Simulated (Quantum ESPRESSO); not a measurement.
**LiBr (Fm-3m): phonons by level of theory**

How much do the vibrations of LiBr (Fm-3m) move from one level of theory to another?

Main program and level: Quantum ESPRESSO 7.5; DFT LDA, scalar-relativistic, plane waves, PseudoDojo norm-conserving pseudopotentials.

## Step 1: The structure

Symmetry: Fm-3m, No. 225, cubic system. Conventional cell: a = 5.501 Å, b = 5.501 Å, c = 5.501 Å, α = 90.00°, β = 90.00°, γ = 90.00°. Nearest to Li lie 6 Br at 2.75 Å. Nearest to Br lie 6 Li at 2.75 Å. Farther neighbours and most contacts between anions are not listed.

Coordinates:

```cif
data_structure
_symmetry_space_group_name_H-M 'Fm-3m'
_symmetry_Int_Tables_number 225
_cell_length_a 5.5013
_cell_length_b 5.5013
_cell_length_c 5.5013
_cell_angle_alpha 90.000
_cell_angle_beta 90.000
_cell_angle_gamma 90.000
_cell_volume 166.49
loop_
_atom_site_label
_atom_site_type_symbol
_atom_site_symmetry_multiplicity
_atom_site_Wyckoff_symbol
_atom_site_fract_x
_atom_site_fract_y
_atom_site_fract_z
_atom_site_occupancy
Li1 Li 4 a 0.00000 0.00000 0.00000 1
Br1 Br 4 b 0.50000 0.00000 0.00000 1
```

## Step 2: A probe with smearing

A cheap run with smearing and empty bands tells whether the crystal has a gap, which decides between fixed occupations and smearing later on.

The input, probe.in:

```
&CONTROL
  calculation = 'scf'
  prefix      = 'x'
  outdir      = './tmp'
  pseudo_dir  = './pseudo'
  tprnfor     = .true.
  tstress     = .true.
  verbosity   = 'high'
/
&SYSTEM
  ibrav       = 0
  nat         = 2
  ntyp        = 2
  ecutwfc     = 74.0
  occupations = 'smearing'
  smearing    = 'gaussian'
  degauss     = 0.01
/
&ELECTRONS
  conv_thr         = 1.0d-07
  mixing_beta      = 0.7
  electron_maxstep = 100
/
ATOMIC_SPECIES
 Li      6.9400  Li.upf
 Br     79.9040  Br.upf
CELL_PARAMETERS angstrom
     0.000000000    2.750650000    2.750650000
     2.750650000    0.000000000    2.750650000
     2.750650000    2.750650000    0.000000000
ATOMIC_POSITIONS crystal
 Li     0.000000000   0.000000000   0.000000000
 Br     0.500000000   0.500000000   0.500000000
K_POINTS automatic
 6 6 6 0 0 0
```

Run with:

```
OMP_NUM_THREADS=1 mpirun -n 4 pw.x -nk 4 -in probe.in > probe.out
```

The log of the run:

```text
[banners, grids, parts of the stress and lines that vanish by symmetry left out]
Program PWSCF v.7.5
     Message from routine setup:
     using ibrav=0 with symmetry is DISCOURAGED, use correct ibrav instead
[...]
kinetic-energy cutoff     =      74.0000  Ry
     charge density cutoff     =     296.0000  Ry
     scf convergence threshold =      1.0E-07
[...]
Exchange-correlation= SLA  PW   NOGX NOGC
                           (   1   4   0   0   0   0   0)
[...]
48 Sym. Ops., with inversion, found
[...]
(     0          1          0      )
                  (     0          0          1      )
[...]
( -0.0000000  1.0000000  0.0000000 )
                  ( -0.0000000  0.0000000  1.0000000 )
[...]
(     1          0         -1      )
                  (     0          0         -1      )
[...]
(  0.0000000 -1.0000000 -0.0000000 )
[...]
(    -1          1          0      )
                  (     0          1         -1      )
[...]
( -1.0000000  0.0000000 -0.0000000 )
                  ( -0.0000000  1.0000000 -0.0000000 )
[...]
number of k points=    16  Gaussian smearing, width (Ry)=  0.0100
[...]
End of self-consistent calculation
[...]
the Fermi energy is     4.3652 ev
!    total energy              =     -46.02896098 Ry
[...]
convergence has been achieved in   5 iterations
[...]
atom    1 type  1   force =     0.00000000    0.00000000   -0.00000000
     atom    2 type  2   force =     0.00000000    0.00000000    0.00000000
[...]
Total force =     0.000000     Total SCF correction =     0.000000
[...]
total   stress  (Ry/bohr**3)                   (kbar)     P=      -28.35
[...]
XML data file, charge density, pseudopotentials, collected wavefunctions

   JOB DONE.
```

Wall time 7 s (4 MPI ranks of Intel Xeon at 2.50GHz (Skylake/Cascade Lake), shared host); 25 s of CPU time.

Numbers from this step:

- volume per atom: 20.81 Å³
- pressure: -2.835 GPa
- gap on the k-mesh: 4.643 eV

A gap of 4.6 eV opens on this mesh, so the crystal is taken as an insulator; the start stands at -2.8 GPa.

## Step 3: Relaxing the cell and atoms

The relaxation runs at a cutoff a fifth above that of the response, since stress converges more slowly with the basis than frequencies do. Forces and stress are brought to rest with tight thresholds.

The input, relax.in:

```
&CONTROL
  calculation   = 'vc-relax'
  prefix        = 'x'
  outdir        = './tmp'
  pseudo_dir    = './pseudo'
  tprnfor       = .true.
  tstress       = .true.
  forc_conv_thr = 2.0d-05
  etot_conv_thr = 1.0d-07
  nstep         = 40
/
&SYSTEM
  ibrav       = 0
  nat         = 2
  ntyp        = 2
  ecutwfc     = 89
  occupations = 'fixed'
  nbnd        = 7
/
&ELECTRONS
  conv_thr         = 1.0d-11
  mixing_beta      = 0.7
  electron_maxstep = 100
/
&IONS
/
&CELL
  press_conv_thr = 0.2
/
ATOMIC_SPECIES
 Li      6.9400  Li.upf
 Br     79.9040  Br.upf
CELL_PARAMETERS angstrom
     0.000000000    2.750650000    2.750650000
     2.750650000    0.000000000    2.750650000
     2.750650000    2.750650000    0.000000000
ATOMIC_POSITIONS crystal
 Li     0.000000000   0.000000000   0.000000000
 Br     0.500000000   0.500000000   0.500000000
K_POINTS automatic
 6 6 6 0 0 0
```

Run with:

```
OMP_NUM_THREADS=1 mpirun -n 4 pw.x -nk 4 -in relax.in > relax.out
```

The log of the run:

```text
[banners, grids, parts of the stress and lines that vanish by symmetry left out]
[banner, memory and clock lines left out]
Program PWSCF v.7.5

[...]
kinetic-energy cutoff     =      89.0000  Ry
     charge density cutoff     =     356.0000  Ry
     scf convergence threshold =      1.0E-11
[...]
energy convergence thresh.=      1.0E-07
     force convergence thresh. =      2.0E-05
     press convergence thresh. =      2.0E-01
     Exchange-correlation= SLA  PW   NOGX NOGC
                           (   1   4   0   0   0   0   0)
[...]
48 Sym. Ops., with inversion, found
[...]
number of k points=    16
[...]
End of self-consistent calculation
[...]
highest occupied, lowest unoccupied level (ev):     1.7657    6.4097
!    total energy              =     -46.02897389 Ry
[...]
convergence has been achieved in   8 iterations
[...]
atom    1 type  1   force =     0.00000000    0.00000000   -0.00000000
     atom    2 type  2   force =    -0.00000000    0.00000000    0.00000000
     Total force =     0.000000     Total SCF correction =     0.000000
[...]
total   stress  (Ry/bohr**3)                   (kbar)     P=      -27.98
[...]
number of bfgs steps    =   0
[...]
CELL_PARAMETERS (angstrom)
[...]
ATOMIC_POSITIONS (crystal)
Li              -0.0000000000       -0.0000000000        0.0000000000
Br               0.5000000000        0.5000000000        0.5000000000
[...]
New effective cutoffs (rho, wfc):  358.46   89.85
[...]
End of self-consistent calculation
[...]
highest occupied, lowest unoccupied level (ev):     1.8905    6.5971
!    total energy              =     -46.02969260 Ry
[...]
convergence has been achieved in   5 iterations
[...]
atom    1 type  1   force =     0.00000000    0.00000000   -0.00000000
     atom    2 type  2   force =    -0.00000000   -0.00000000    0.00000000
     Total force =     0.000000     Total SCF correction =     0.000000
[...]
total   stress  (Ry/bohr**3)                   (kbar)     P=      -24.99
[...]
number of bfgs steps    =   1
[...]
WARNING: bfgs curvature condition failed, Theta= 0.904
[...]
CELL_PARAMETERS (angstrom)
[...]
ATOMIC_POSITIONS (crystal)
Li              -0.0000000000       -0.0000000000        0.0000000000
Br               0.5000000000        0.5000000000        0.5000000000
[...]
New effective cutoffs (rho, wfc):  363.65   91.15
[...]
End of self-consistent calculation
[...]
highest occupied, lowest unoccupied level (ev):     2.0830    6.8873
!    total energy              =     -46.03059984 Ry
[...]
convergence has been achieved in   6 iterations
[...]
atom    1 type  1   force =     0.00000000    0.00000000   -0.00000000
     atom    2 type  2   force =    -0.00000000    0.00000000   -0.00000000
     Total force =     0.000000     Total SCF correction =     0.000000
[...]
total   stress  (Ry/bohr**3)                   (kbar)     P=      -20.06
[...]
number of bfgs steps    =   2
[...]
CELL_PARAMETERS (angstrom)
[...]
ATOMIC_POSITIONS (crystal)
[...]
New effective cutoffs (rho, wfc):  371.66   93.16
[...]
End of self-consistent calculation
[...]
Total force =     0.000000     Total SCF correction =     0.000000
[...]
total   stress  (Ry/bohr**3)                   (kbar)     P=      -11.54
[...]
number of bfgs steps    =   3
[...]
CELL_PARAMETERS (angstrom)
[...]
ATOMIC_POSITIONS (crystal)
[...]
New effective cutoffs (rho, wfc):  382.36   95.84
[...]
End of self-consistent calculation
[...]
highest occupied, lowest unoccupied level (ev):     2.7949    7.9707
!    total energy              =     -46.03192805 Ry
[...]
convergence has been achieved in   7 iterations
[...]
atom    1 type  1   force =    -0.00000000    0.00000000   -0.00000000
     atom    2 type  2   force =     0.00000000    0.00000000   -0.00000000
     Total force =     0.000000     Total SCF correction =     0.000000
[...]
total   stress  (Ry/bohr**3)                   (kbar)     P=        1.68
[...]
number of bfgs steps    =   4
[...]
CELL_PARAMETERS (angstrom)
[...]
ATOMIC_POSITIONS (crystal)
[...]
New effective cutoffs (rho, wfc):  381.00   95.50
[...]
End of self-consistent calculation
[...]
highest occupied, lowest unoccupied level (ev):     2.7424    7.8903
!    total energy              =     -46.03193518 Ry
[...]
convergence has been achieved in   5 iterations
[...]
atom    1 type  1   force =    -0.00000000    0.00000000   -0.00000000
     atom    2 type  2   force =    -0.00000000   -0.00000000   -0.00000000
     Total force =     0.000000     Total SCF correction =     0.000000
[...]
total   stress  (Ry/bohr**3)                   (kbar)     P=       -0.11
[...]
number of bfgs steps    =   5
[...]
CELL_PARAMETERS (angstrom)
[...]
ATOMIC_POSITIONS (crystal)
[...]
New effective cutoffs (rho, wfc):  381.09   95.52
[...]
End of self-consistent calculation
[...]
highest occupied, lowest unoccupied level (ev):     2.7456    7.8953
!    total energy              =     -46.03193521 Ry
[...]
convergence has been achieved in   4 iterations
[...]
atom    1 type  1   force =     0.00000000    0.00000000    0.00000000
     atom    2 type  2   force =     0.00000000   -0.00000000    0.00000000
     Total force =     0.000000     Total SCF correction =     0.000000
[...]
total   stress  (Ry/bohr**3)                   (kbar)     P=       -0.00
[...]
bfgs converged in   7 scf cycles and   6 bfgs steps
[...]
End of BFGS Geometry Optimization
     Final enthalpy           =     -46.0319352103 Ry
     File ./tmp/x.bfgs deleted, as requested
[...]
CELL_PARAMETERS (angstrom)
[...]
ATOMIC_POSITIONS (crystal)
Li              -0.0000000000       -0.0000000000        0.0000000000
Br               0.5000000000        0.5000000000        0.5000000000
[...]
Final scf calculation at the relaxed structure.
[...]
kinetic-energy cutoff     =      89.0000  Ry
     charge density cutoff     =     356.0000  Ry
     scf convergence threshold =      1.0E-13
[...]
press convergence thresh. =      2.0E-01
     Exchange-correlation= SLA  PW   NOGX NOGC
                           (   1   4   0   0   0   0   0)
[...]
48 Sym. Ops., with inversion, found
[...]
number of k points=    16
[...]
c_bands:  1 eigenvalues not converged
[...]
End of self-consistent calculation
[...]
highest occupied, lowest unoccupied level (ev):     2.7456    7.8953
!    total energy              =     -46.03193093 Ry
[...]
convergence has been achieved in   9 iterations
[...]
atom    1 type  1   force =     0.00000000    0.00000000   -0.00000000
     atom    2 type  2   force =    -0.00000000    0.00000000   -0.00000000
     Total force =     0.000000     Total SCF correction =     0.000000
[...]
total   stress  (Ry/bohr**3)                   (kbar)     P=       -0.01
[...]
XML data file, charge density, pseudopotentials, collected wavefunctions
```

The job ended after 42 s (4 MPI ranks).

Step by step:

```csv
step,energy less that of the first step (eV),largest force (eV/Å),pressure (GPa),volume (Å³)
1,0.0000,0.0000,-2.80,41.62
2,-0.0098,0.0000,-2.50,41.03
3,-0.0221,0.0000,-2.01,40.16
4,-0.0350,0.0000,-1.15,38.87
5,-0.0402,0.0000,0.17,37.25
6,-0.0403,0.0000,-0.01,37.44
7,-0.0403,0.0000,0.00,37.43
8,-0.0402,0.0000,0.00,37.43
```

```csv
"conventional cell, symmetrised",before,after,change
a (Å),5.501,5.310,-3.5 %
b (Å),5.501,5.310,-3.5 %
c (Å),5.501,5.310,-3.5 %
volume (Å³/atom),20.81,18.72,-10.1 %
```

The relaxed structure:

```
CELL_PARAMETERS angstrom
0.00000 2.65505 2.65505
2.65505 0.00000 2.65505
2.65505 2.65505 0.00000
ATOMIC_POSITIONS crystal
Li 0.00000 0.00000 0.00000
Br 0.50000 0.50000 0.50000
```

The last row of the table of steps is pw.x's closing run on a basis chosen anew for the final cell, so its energy can jump.

Read from the output:

* volume per atom: 18.72 Å³
* pressure: -0.001 GPa
* gap on the k-mesh: 5.150 eV

The volume changes by -10.1 % from the cell with which this run began.

## Step 4: Self-consistent run for the response

Perturbation theory inherits every error of the wavefunctions, so the threshold is set near the limit of the arithmetic. With a gap, occupations are fixed, which also allows the response to an electric field.

The input, scf.in:

```
&CONTROL
  calculation = 'scf'
  prefix      = 'x'
  outdir      = './tmp'
  pseudo_dir  = './pseudo'
  tprnfor     = .true.
  tstress     = .true.
/
&SYSTEM
  ibrav       = 0
  nat         = 2
  ntyp        = 2
  ecutwfc     = 74.0
  occupations = 'fixed'
  nbnd        = 7
/
&ELECTRONS
  conv_thr         = 1.0d-12
  mixing_beta      = 0.7
  electron_maxstep = 100
/
ATOMIC_SPECIES
 Li      6.9400  Li.upf
 Br     79.9040  Br.upf
CELL_PARAMETERS angstrom
     0.000000000    2.655045218    2.655045218
     2.655045218    0.000000000    2.655045218
     2.655045218    2.655045218    0.000000000
ATOMIC_POSITIONS crystal
 Li     0.000000000   0.000000000   0.000000000
 Br     0.500000000   0.500000000   0.500000000
K_POINTS automatic
 6 6 6 0 0 0
```

Run with:

```
OMP_NUM_THREADS=1 mpirun -n 4 pw.x -nk 4 -in scf.in > scf.out
```

The log of the run:

```text
[banners, grids, parts of the stress and lines that vanish by symmetry left out]
[banner, memory and clock lines left out]
Program PWSCF v.7.5

[...]
kinetic-energy cutoff     =      74.0000  Ry
     charge density cutoff     =     296.0000  Ry
     scf convergence threshold =      1.0E-12
[...]
Exchange-correlation= SLA  PW   NOGX NOGC
                           (   1   4   0   0   0   0   0)
[...]
48 Sym. Ops., with inversion, found
[...]
number of k points=    16
[...]
End of self-consistent calculation
[...]
highest occupied, lowest unoccupied level (ev):     2.7457    7.8953
!    total energy              =     -46.03191777 Ry
[...]
convergence has been achieved in   8 iterations
[...]
atom    1 type  1   force =    -0.00000000   -0.00000000    0.00000000
     atom    2 type  2   force =     0.00000000    0.00000000    0.00000000
     Total force =     0.000000     Total SCF correction =     0.000000
[...]
total   stress  (Ry/bohr**3)                   (kbar)     P=       -0.10
[...]
XML data file, charge density, pseudopotentials, collected wavefunctions
```

The job ended after 5.5 s (4 MPI ranks; 20 s of CPU time).

Read from the output:

```yaml
pressure: -0.01 GPa
```

The cell stands at -0.01 GPa, close enough for phonons.

(Continued in part 2 of 4.)

[Host names and launcher messages were left out of these logs when they were recorded.]

[Logs are printed without paths, hosts, clocks, repeated set-up lines and the standing remarks that a program may print on its own settings, such as how far it seeks lower states.]

[Hosts, paths, dates, database ids (printed as entryN), source tags and the programs' standing remarks are cut or masked in the printed files.]
